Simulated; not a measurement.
**K: optical spectrum from first principles**

What colour and refractive index does K have at this level of theory? The cell comes from an older database entry, whose edges can differ from later determinations, mostly by under a per cent.

Method: DFT, PBE, plane-wave PAW, default files, scalar-relativistic, independent-particle optical response without local fields.

The database entry behind the starting cell lists a temperature near 5 K, so it need not match the best structure at ambient conditions.

### Step 1. Starting point

It takes space group Im-3m (No. 229, cubic). The conventional cell has a = 5.225 Å, b = 5.225 Å, c = 5.225 Å, α = 90.00°, β = 90.00°, γ = 90.00°. Nearest to K lie 8 K at 4.52 Å.

As a file:

```cif
data_structure
_symmetry_space_group_name_H-M 'P 1'
_symmetry_Int_Tables_number 1
_cell_length_a 4.5250
_cell_length_b 4.5250
_cell_length_c 4.5250
_cell_angle_alpha 109.471
_cell_angle_beta 109.471
_cell_angle_gamma 109.471
_cell_volume 71.32
loop_
_atom_site_label
_atom_site_type_symbol
_atom_site_fract_x
_atom_site_fract_y
_atom_site_fract_z
_atom_site_occupancy
K1 K 0.00000 0.00000 0.00000 1
```

### Step 2. Ground state and bands

The self-consistent density comes first; it also tells whether there is a gap, which decides the occupations and the need for a Drude term.

This step: DFT, PBE, plane-wave PAW, default files, scalar-relativistic, ground state.

input.yaml

```yaml
crystal:
  lattice:
    - [-2.6125, 2.6125, 2.6125]
    - [2.6125, -2.6125, 2.6125]
    - [2.6125, 2.6125, -2.6125]
  atoms:
    - { symbol: K, position: [0.0, 0.0, 0.0] }
kpoints:
  mp_grid: { grid: [7, 7, 7] }
  band_path:
    path:
      - [[0.0, 0.0, 0.0], [0.5, -0.5, 0.5], [0.0, 0.0, 0.5], [0.0, 0.0, 0.0], [0.25, 0.25, 0.25], [0.5, -0.5, 0.5]]
      - [[0.25, 0.25, 0.25], [0.0, 0.0, 0.5]]
    npoints: 8
scf:
  occupations: { method: fermi_dirac, width: 0.05 }
  n_extra_bands: 6
hamiltonian:
  xc: pbe
  pseudopotentials: { kind: paw }
output:
  forces: true
  stress: true
  populations: true
  write_bands: true
```

Command:

```console
dft run input.yaml --threads 4 --pin off --max-ram 8192MiB --backend cpu --events-out ev --progress --plain --runs-dir out
```

Numbers of over 12 decimals in the logs are rounded to 6 here.

The program printed:

```text
scf.n_extra_bands = 6 over 5 filled bands (N_el = 9.0): the run solves 11 bands
Engine: dft, x86_64-unknown-linux-gnu
Pseudopotentials: kind: paw
Pseudopotential: K, paw, valence charge 9, recommended cutoff 420 eV (normal), K.paw
Functional definition: PBE
  parameter kappa = 0.804
  parameter beta = 0.066725
  exchange = pbe_x(kappa = kappa, mu = beta*pi^2/3)
  correlation = pbe_c(beta = beta)
Crystal: 1 atoms, lattice volume = 71.323 Å³
Basis set: ecut = 420 eV, 1433 PW (Γ), exchange–correlation on 64×64×64 points (8 copies of the dense FFT grid, shifted against one another)
Bands: 11, of which v1, the nominal top of the filled ones, is band 5 counted from 1 (4 counted from 0)
Symmetry: 48 space group operations
Space group: Im-3m (ITA 229), of the structure as read, at distance tolerance 4.1e-5 Å
k-points: 20 of 343
Non-local potential: K, projectors of the file, l = 0: 3, l = 1: 2, l = 2: 2
PAW form: soft (Blöchl's): semilocal exchange-correlation on the pseudo side does not see the compensation charge
PAW one-centre angular grid: K, 110 points (default); XC on 64 Gauss nodes
Initial density: superposition of atomic densities (neutral atoms: chi_scale 0, normalization atom), corrected by the library's trained network
Initial wavefunctions: pseudopotential atomic-orbital guess
Functional: x = pbe(κ = 0.804, μ = 0.219515), c = pbe(β = 0.066725)
SCF iter   1: F=—  HF=-1537.788096 eV  |F-HF|=—  |Δ(HF+E_count)|=         —  Δρ=2.82e-4  dr2=2.85e-5  ethr=1.77e-3  ⟨swp⟩=6.0  Hψ=1591  notcnv=0
preconditioner: auto → none  [insulator: Δε(μ)=0.203 eV  Ē_g=5.002 eV  σ=0.050 eV  W_gap=0.73  n_scr=12 (ndim 8)  ℏωp=4.4 eV  f_vac=0.000  D(μ)=0.82/eV (n_scr^D=0)  ε∞_Penn≈1.8]
SCF iter   2: F=—  HF=-1537.788092 eV  |F-HF|=—  |Δ(HF+E_count)|=   3.41e-6  Δρ=2.09e-4  dr2=2.92e-5  ethr=3.17e-7  ⟨swp⟩=2.5  Hψ=503  notcnv=0
SCF iter   3: F=—  HF=-1537.788139 eV  |F-HF|=—  |Δ(HF+E_count)|=   4.63e-5  Δρ=5.95e-5  dr2=1.23e-6  ethr=3.17e-7  ⟨swp⟩=2.0  Hψ=287  notcnv=0
SCF iter   4: F=—  HF=-1537.788146 eV  |F-HF|=—  |Δ(HF+E_count)|=   7.10e-6  Δρ=4.58e-5  dr2=1.35e-6  ethr=1.37e-8  ⟨swp⟩=2.0  Hψ=269  notcnv=0
SCF iter   5: F=—  HF=-1537.788145 eV  |F-HF|=—  |Δ(HF+E_count)|=   3.32e-7  Δρ=2.05e-5  dr2=2.99e-7  ethr=1.37e-8  ⟨swp⟩=2.0  Hψ=287  notcnv=0
SCF iter   6: F=-1537.788145 eV  HF=-1537.788145 eV  |F-HF|=9.95e-9  |Δ(HF+E_count)|=   1.42e-7  Δρ=3.98e-6  dr2=1.14e-8  ethr=1.11e-9  ⟨swp⟩=6.8  Hψ=1082  notcnv=0
SCF 1 converged in 6 iterations: F = -1537.788145 eV  dr2 = 1.14e-8
  greatest PAW one-centre occupation: 0.988 electrons in one spin orbital (limit 2), on the K atom at site 0 (counted from 0), in its partial waves of l = 0
NSCF: frozen V_eff on 50 k-points
SCF converged after 6 iterations
Free energy (F): -1537.788145 eV
Harris-Foulkes:  -1537.788145 eV  (|F-HF|=9.95e-9)
Internal energy: -1537.781266 eV  (E = F + TS)
E sigma→0 (E₀):  -1537.784705 eV
Entropy (-TS):   -0.006880 eV (-6.880 meV/atom)
Fermi energy:    1.877321 eV
--- Per-component energies (eV) ---
  E_band       = -141.592961
  E_kinetic    = 252.290530
  E_local      = -747.508004  (includes V_loc(G=0)·N_el)
  E_nonlocal   = 12.953702
  E_hartree    = 266.345974
  E_xc         = -133.816740
  E_vxc        = -163.117712  (∫ρ·V_xc dr)
  E_paw        = -781.855586  (= ΣΔE_a)
  E_vpaw       = -28.906479  (= ΣTr[D̂ρ^β])
  E_aug_tail   = -0.000003  (compensation charges beyond the density's cutoff)
  E_ewald      = -406.191138
  E_smearing   = -0.006880  (= −TS)
  E_closure    = 0.000000  (closes the sum)
  Σ components = -1537.788145   (vs F -1537.788145, Δ=0.00e0)
--- Forces (eV/Å), atoms counted from 1 ---
  atom   1  K     -0.00000000     0.00000000    -0.00000000
  max |Σ_I F_I| component: 2.47e-32 eV/Å
--- Stress (GPa, compression-positive) ---
        0.122306       0.000000       0.000000
        0.000000       0.122306       0.000000
        0.000000      -0.000000       0.122306
  P = ⅓ Tr σ = 0.1223 GPa (1.223 kbar)
--- Band table (eV; the first three rows and the last of 20) ---
  k-point 0: bands = [... 1 lower, -13.6707, -13.6707, -13.6707, -0.3120, 6.2018, 6.2018, 6.2018, 7.1166, ... 2 higher]
  k-point 1: bands = [... 1 lower, -13.6851, -13.6755, -13.6707, -0.0537, 5.7507, 5.9049, 6.4084, 6.8730, ... 2 higher]
  k-point 2: bands = [... 1 lower, -13.7171, -13.6862, -13.6707, 0.6858, 4.5108, 5.4089, 6.9665, 7.0098, ... 2 higher]
  k-point 19: bands = [... 1 lower, -13.7245, -13.7221, -13.7221, 3.2450, 3.6458, 5.4119, 5.4119, 5.4241, ... 2 higher]
--- Löwdin populations: 1 site ---
  site symbol       q [e]
     0      K      8.9713
  spilling = 0.003185 (of n_electrons = 9.000000)
```

Run time: 1.7 s. Hardware: 4 threads of Intel Xeon at 2.50GHz (Skylake/Cascade Lake), shared host; peak memory 0.33 GiB; 4.1 s of CPU time.

Reading the cycles: dr2 is the Hartree energy of the density residual (eV), the measure of convergence; HF is the Harris–Foulkes estimate of the energy, which meets the free energy F at convergence.

Read-outs, printed or worked out from the files:

| Property | Result |
| --- | --- |
| free energy | -1537.7881 eV |
| Fermi energy | 1.877 eV |
| electrons | 9 |
| symmetry operations | 48 |
| pressure | 0.1223 GPa |
| volume | 71.32 Å³ |
| gap on the path | 0 eV |

There are states at the Fermi level within the smearing, so the occupations stay smeared and the carriers get a Drude term. The cell is left with a pressure of 0.1 GPa, as it stands unrelaxed at this level.

The electronic bands at the labelled points (eV, zero at the Fermi level; # counts the bands kept):

```
    point     #1    #2    #3    #4
        Γ  -2.19  4.32  4.32  4.32
  halfway  -0.69  2.88  3.57  3.57
        H   1.67  1.67  3.57  3.57
  halfway   1.05  1.18  3.26  3.38
        N   0.46  0.71  3.18  4.93
  halfway  -1.42  2.97  3.65  4.95
        Γ  -2.19  4.32  4.32  4.32
  halfway  -1.05  2.88  2.88  4.94
        P   1.49  1.49  1.49  3.18
  halfway   1.27  1.27  1.87  4.85
        H   1.67  1.67  3.57  3.57
jump to P   1.49  1.49  1.49  3.18
  halfway   0.84  0.90  2.45  4.28
        N   0.46  0.71  3.18  4.93
```

The electronic bands as a text plot (rows in eV, shown from -2.2 to 6.3 only):

```
    6.1 |        ***  **     **                         **     **
    5.7 |    *  *   **      ****            ********  **  *******
    5.4 |****             **   *** ****  ***        **
    5.0 | *   **             ********* **  *        **          *
    4.7 |  ***           *  *     *     *** *                 **
    4.3 |****   *       *          *****          **  **
    4.0 |  **          *   *      **    *    **         *    *
    3.6 |    ************ *     ***            * *       ** *
    3.3 |             ** *******         **     *        * *    *
    2.9 |     **        *        *         *                   *
    2.6 |                                   *           *     *
    2.2 |       *               *            **       **     *
    1.9 |        ***           *               *     *     **
    1.5 |          ******                       ***** ******
    1.2 |               **    *                   ****     ***
    0.8 |        **       ****                 *              ***
    0.4 |                   **                                 **
    0.1 |       *             *              **
   -0.3 |
   -0.6 |     **               *            *
   -1.0 |                       *          *
   -1.3 |    *                   *
   -1.7 |  **                     *      **
   -2.0 |**                        ******
         Γ           H       N        Γ         P        H|P    N
```

### Step 3. Spectrum

The spectrum is a sum over vertical transitions between filled and empty bands at the fixed density, so many empty bands are needed.

This step: DFT, PBE, plane-wave PAW, default files, scalar-relativistic, independent-particle optical response without local fields.

input.yaml, the sections that differ from step 2:

```yaml
kpoints:
  mp_grid: { grid: [9, 9, 9] }
scf:
  occupations: { method: fermi_dirac, width: 0.05 }
output:
  optics:
    e_range: [0, 14]
    de: 0.05
    sigma: 0.1
    drude_damping: 0.05
    nscf_kmesh: { grid: [12, 12, 12] }
    bands: { spectra_wanted_up_to: 14 }
# crystal, hamiltonian: as in step 2
```

The program printed:

```text
[...]
Crystal: 1 atoms, lattice volume = 71.323 Å³
Basis set: ecut = 420 eV, 1433 PW (Γ)
Bands: 9, of which v1, the nominal top of the filled ones, is band 5 counted from 1 (4 counted from 0)
[... 1 set-up line as in the run before ...]
[...]
k-points: 35 of 729
[...]
SCF iter   1: F=—  HF=-1537.789066 eV  |F-HF|=—  |Δ(HF+E_count)|=         —  Δρ=2.87e-4  dr2=2.89e-5  ethr=1.77e-3  ⟨swp⟩=5.5  Hψ=2372  notcnv=0
[...]
SCF iter   9: F=-1537.788978 eV  HF=-1537.788978 eV  |F-HF|=2.50e-12  |Δ(HF+E_count)|=  2.96e-12  Δρ=5.11e-8  dr2=1.77e-12  ethr=1.00e-12  ⟨swp⟩=2.2  Hψ=648  notcnv=0
SCF 1 converged in 9 iterations: F = -1537.788978 eV  dr2 = 1.77e-12
[...]
NSCF: frozen V_eff on 72 k-points
output.optics: what the bands over the 27 summed would add to eps1, eps2 and the energy-loss function is held between a lower and an upper bound (6 Lanczos steps). eps1, eps2 and their loss function (loss_summed_bands) are given on every row as the summed bands alone make them. Along an axis, on a row where the two bounds hold the loss function to about 1 % of the greater of itself and 0.5 % of |1/eps|, its cell (loss_completed) is given, with the completed eps1 and eps2 that it is formed of (a cell that is left empty reads nan in the table and null in the record). The two bounds hold it so along every axis on all 280 rows up to 14.000 eV. [rest of the remark cut]
SCF converged after 9 iterations
Free energy (F): -1537.788978 eV
[...]
Internal energy: -1537.783673 eV  (E = F + TS)
E sigma→0 (E₀):  -1537.786326 eV
Entropy (-TS):   -0.005304 eV (-5.304 meV/atom)
Fermi energy:    1.895490 eV
[...]
--- Band table (eV; the first three rows and the last of 35) ---
[...]
```

The job ended after 17 s (4 threads; peak memory 0.92 GiB).

Read-outs, printed or worked out from the files:

* main peak of the optical conductivity above 1 eV, first axis: 6.776 eV
* centre of weight of the strongest loss peak in the window: 3.701 eV
* Drude plasma energy, first axis: 4.217 eV
* bands summed: 27
* spectra valid up to: 19.06 eV
* program's estimate of the k-sum error in Im epsilon: 0.46 %
* electrons in the f-sum: 6.595

Table of Im ε, any direction by photon energy; read off at these points:

```
photon energy (eV)  Im ε, any direction
               0.5                 7.05
               1.0                0.928
               1.5                0.411
               2.0                0.278
               2.5                0.175
               3.0                0.118
               3.5               0.0887
               4.0               0.0699
               4.5               0.0824
               5.0                0.139
               5.5                0.146
               6.0                0.176
               6.5                0.143
               7.0                0.208
               7.5                0.146
               8.0                0.101
               8.5               0.0595
               9.0               0.0349
               9.5               0.0202
              10.0               0.0126
              10.5              0.00896
              11.0              0.00870
              11.5              0.00796
              12.0              0.00509
              12.5              0.00391
              13.0              0.00296
```

Table of Re ε, any direction by photon energy:

```
photon energy (eV)  Re ε, any direction
               0.5                -69.0
               1.0                -16.3
               1.5                -6.47
               2.0                -3.11
               2.5                -1.56
               3.0               -0.689
               3.5               -0.156
               4.0                0.203
               4.5                0.479
               5.0                0.636
               5.5                0.741
               6.0                0.798
               6.5                0.902
               7.0                0.816
               7.5                0.865
               8.0                0.883
               8.5                0.930
               9.0                0.979
               9.5                 1.02
              10.0                 1.07
              10.5                 1.10
              11.0                 1.14
              11.5                 1.17
              12.0                 1.20
              12.5                 1.23
              13.0                 1.26
              13.5                 1.30
              14.0                 1.34
```

Values under 1 per cm are given as 1. The absorption coefficient, any direction by photon energy:

```
photon energy (eV)  absorption coefficient, any direction (1/cm)
               0.5                                         4.2e5
               1.0                                         4.1e5
               1.5                                         3.9e5
               2.0                                         3.6e5
               2.5                                         3.2e5
               3.0                                         2.5e5
               3.5                                         1.5e5
               4.0                                         30965
               4.5                                         27049
               5.0                                         43795
               5.5                                         46910
               6.0                                         59426
               6.5                                         49549
               7.0                                         80907
               7.5                                         59344
               8.0                                         43411
               8.5                                         26570
               9.0                                         16085
               9.5                                          9618
              10.0                                          6201
              10.5                                          4536
              11.0                                          4545
              11.5                                          4298
              12.0                                          2829
              12.5                                          2233
              13.0                                          1735
              13.5                                          1698
              14.0                                          1466
```

The loss function −Im 1/ε at q → 0, any direction has structure finer than the step of the table below, so its rows give means over 0.5 eV, whole bins alone (the curve runs from 0.3 to 14 eV). Peaks (eV: height): 3.70: 12.5.

The loss function −Im 1/ε at q → 0, any direction by energy loss; means over each step:

```
energy loss (eV)  loss function −Im 1/ε at q → 0, any direction
             1.0                                        0.00366
             1.5                                         0.0103
             2.0                                         0.0293
             2.5                                         0.0753
             3.0                                          0.282
             3.5                                           4.69
             4.0                                           2.65
             4.5                                          0.377
             5.0                                          0.322
             5.5                                          0.265
             6.0                                          0.260
             6.5                                          0.216
             7.0                                          0.284
             7.5                                          0.189
             8.0                                          0.129
             8.5                                         0.0697
             9.0                                         0.0370
             9.5                                         0.0197
            10.0                                         0.0113
            10.5                                        0.00730
            11.0                                        0.00676
            11.5                                        0.00604
            12.0                                        0.00365
            12.5                                        0.00259
            13.0                                        0.00192
            13.5                                        0.00169
```

Refractive index n and extinction k against photon energy:

```
photon energy (eV)       n        k
               0.5   0.424     8.32
               1.0   0.115     4.04
               1.5  0.0807     2.55
               2.0  0.0787     1.76
               2.5  0.0700     1.25
               3.0  0.0709    0.833
               3.5   0.108    0.410
               4.0   0.458   0.0764
               4.5   0.694   0.0593
               5.0   0.802   0.0864
               5.5   0.865   0.0842
               6.0   0.899   0.0977
               6.5   0.952   0.0752
               7.0   0.911    0.114
               7.5   0.933   0.0781
               8.0   0.941   0.0535
               8.5   0.965   0.0308
               9.0   0.990   0.0176
               9.5    1.01  0.00999
              10.0    1.03  0.00612
              10.5    1.05  0.00426
              11.0    1.07  0.00408
              11.5    1.08  0.00369
              12.0    1.09  0.00233
              12.5    1.11  0.00176
              13.0    1.12  0.00132
              13.5    1.14  0.00124
              14.0    1.16  0.00103
```

Optical constants at common wavelengths, from n + ik = √ε:

```
wavelength (nm)     n      k  R (%)     1/α
            633  0.08  1.816   92.9   28 nm
            532  0.07  1.409   90.7   30 nm
            450  0.07  1.031   87.6   35 nm
            405  0.07  0.784   83.6   41 nm
            365  0.09  0.507   74.5   57 nm
            308  0.47  0.073   13.0  335 nm
            193  0.93  0.072    0.3  212 nm
```

In reflection the computed colour is near white: x = 0.317, y = 0.334, luminous reflectivity 91 %.

### Step 4. Results

```
gap on the path                                                       : 0 eV
main peak of the optical conductivity above 1 eV, first axis          : 6.78 eV
Drude plasma energy, first axis                                       : 4.22 eV
centre of weight of the strongest loss peak in the window, first axis : 3.70 eV
```

**Reading.** At this level (PBE, independent particles) K is a metal with a Drude plasma energy of 4.2 eV; it reflects 91 % at 550 nm. Along x the bare Drude plasma energy is 4.2 eV; Re ε first rises through zero at 3.70 eV. The strongest loss structure up to 14 eV has its centre of weight at 3.7 eV; a free-electron gas of the 6.6 electrons in the f-sum would put its plasmon at 11.3 eV. In reflection the computed colour is near white: x = 0.317, y = 0.334, luminous reflectivity 91 %. In the base run ε includes the program's bounded estimate of what the bands above those summed add. The carriers' damping of 0.05 eV is typed, not computed; at 0.8 eV the carriers give 99 % of Im ε along the first axis; the rest comes from the sum over bands, which at low energy also holds close bands and the noise of the mesh. The Fermi-Dirac width of 0.05 eV acts as an electron temperature of 580 K in the carriers' term.

[Logs are printed without paths, hosts, clocks, repeated set-up lines and the standing remarks that a program may print on its own settings, such as how far it seeks lower states.]

[Hosts, paths, dates, database ids (printed as entryN), source tags and the programs' standing remarks are cut or masked in the printed files.]
